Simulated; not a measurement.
In doubt: one-shot GW on d or f shells is unsure (in some of the runs), so the values of those runs are not to be relied on.

Consider LuBi2O4Cl (P4/mmm).

It takes space group P4/mmm (No. 123, tetragonal). The conventional cell has a = 3.823 Å, b = 3.823 Å, c = 8.856 Å, α = 90.00°, β = 90.00°, γ = 90.00°. Nearest to Lu lie 8 O at 2.34 Å. Bi has 4 O at 2.23 Å nearest. Cl has 8 Bi at 3.33 Å nearest. Nearest to O lie 2 Bi at 2.23 Å and 2 Lu at 2.34 Å. Farther neighbours and most contacts between anions are not listed.

```xyz
8
Lattice="3.8232 0.0000 0.0000 0.0000 3.8232 0.0000 0.0000 0.0000 8.8560" Properties=species:S:1:pos:R:3 pbc="T T T"
Lu    0.0000    0.0000    0.0000
Bi    1.9116    1.9116    6.3701
Bi    1.9116    1.9116    2.4859
Cl    0.0000    0.0000    4.4280
O     1.9116    0.0000    7.5099
O     0.0000    1.9116    7.5099
O     1.9116    0.0000    1.3461
O     0.0000    1.9116    1.3461
```

The cell and positions come from the Crystallography Open Database and are kept as given unless a step says otherwise. Spin-orbit coupling is left out unless a run names it.

Gaps computed with an electronic-structure code without a self-energy: r2SCAN 1.72 eV, HSE06 2.47 eV and HSE06+SOC 2.27 eV.

**Question.** Estimate the G0W0@r2SCAN gap with 6×6×2 mesh, 2177 empty bands, screening to 380 eV, hard PAW files.

About 2.78 eV: on its mesh the run moves the gap from 1.72 eV by +1.06 eV. Among the scalar-relativistic levels given, HSE06 is nearest (−0.31 eV). Bands and cutoff are finite, so the gap is not at the basis limit. The miss can reach some tenths of an eV and take either sign; the mesh is an error of its own. Where an edge is built on 6p states of lead, bismuth or thallium, scalar-relativistic gaps usually stand too wide, by a few tenths to over one eV. The many-body steps are scalar-relativistic: spin-orbit coupling is not in them.

Wall times in the study that this comes from, which may hold more runs than are used here (LuBi2ClO4, 8 atoms), all on 1 × NVIDIA H100 80GB HBM3 (shared by up to 3 runs) with 4 threads of AMD EPYC 7R13 (Zen 3), shared host:

| run | level | k-mesh | cutoff | empty bands | screening cutoff | frequencies | wall time |
| --- | --- | --- | --- | --- | --- | --- | --- |
| SCF and bands | r2SCAN | 6×6×4 | 500 eV | – | – | – | 6.5 s |
| G0W0 | r2SCAN | 6×6×2 | 1050 eV | 2177 | 380 eV | contour deformation | 9.5 min |
| SCF and bands | HSE06 | 4×4×2 | 420 eV | – | – | – | 20 s |
| SCF and bands | HSE06, spin-orbit | 4×4×2 | 420 eV | – | – | – | 58 s |

[Paths, hosts, dates, memory and timing lines, banners, echoed tables and standing remarks are left out of the program output.]

[Logs are printed without paths, hosts, clocks, repeated set-up lines and the standing remarks that a program may print on its own settings, such as how far it seeks lower states.]

[Runs of the session that timed out or met a known fault of the program may be left out.]

[Cells called generated may have been cut or substituted from an entry of the Crystallography Open Database or the Materials Project.]

[Hosts, paths, dates, database ids (printed as entryN), source tags and the programs' standing remarks are cut or masked in the printed files.]
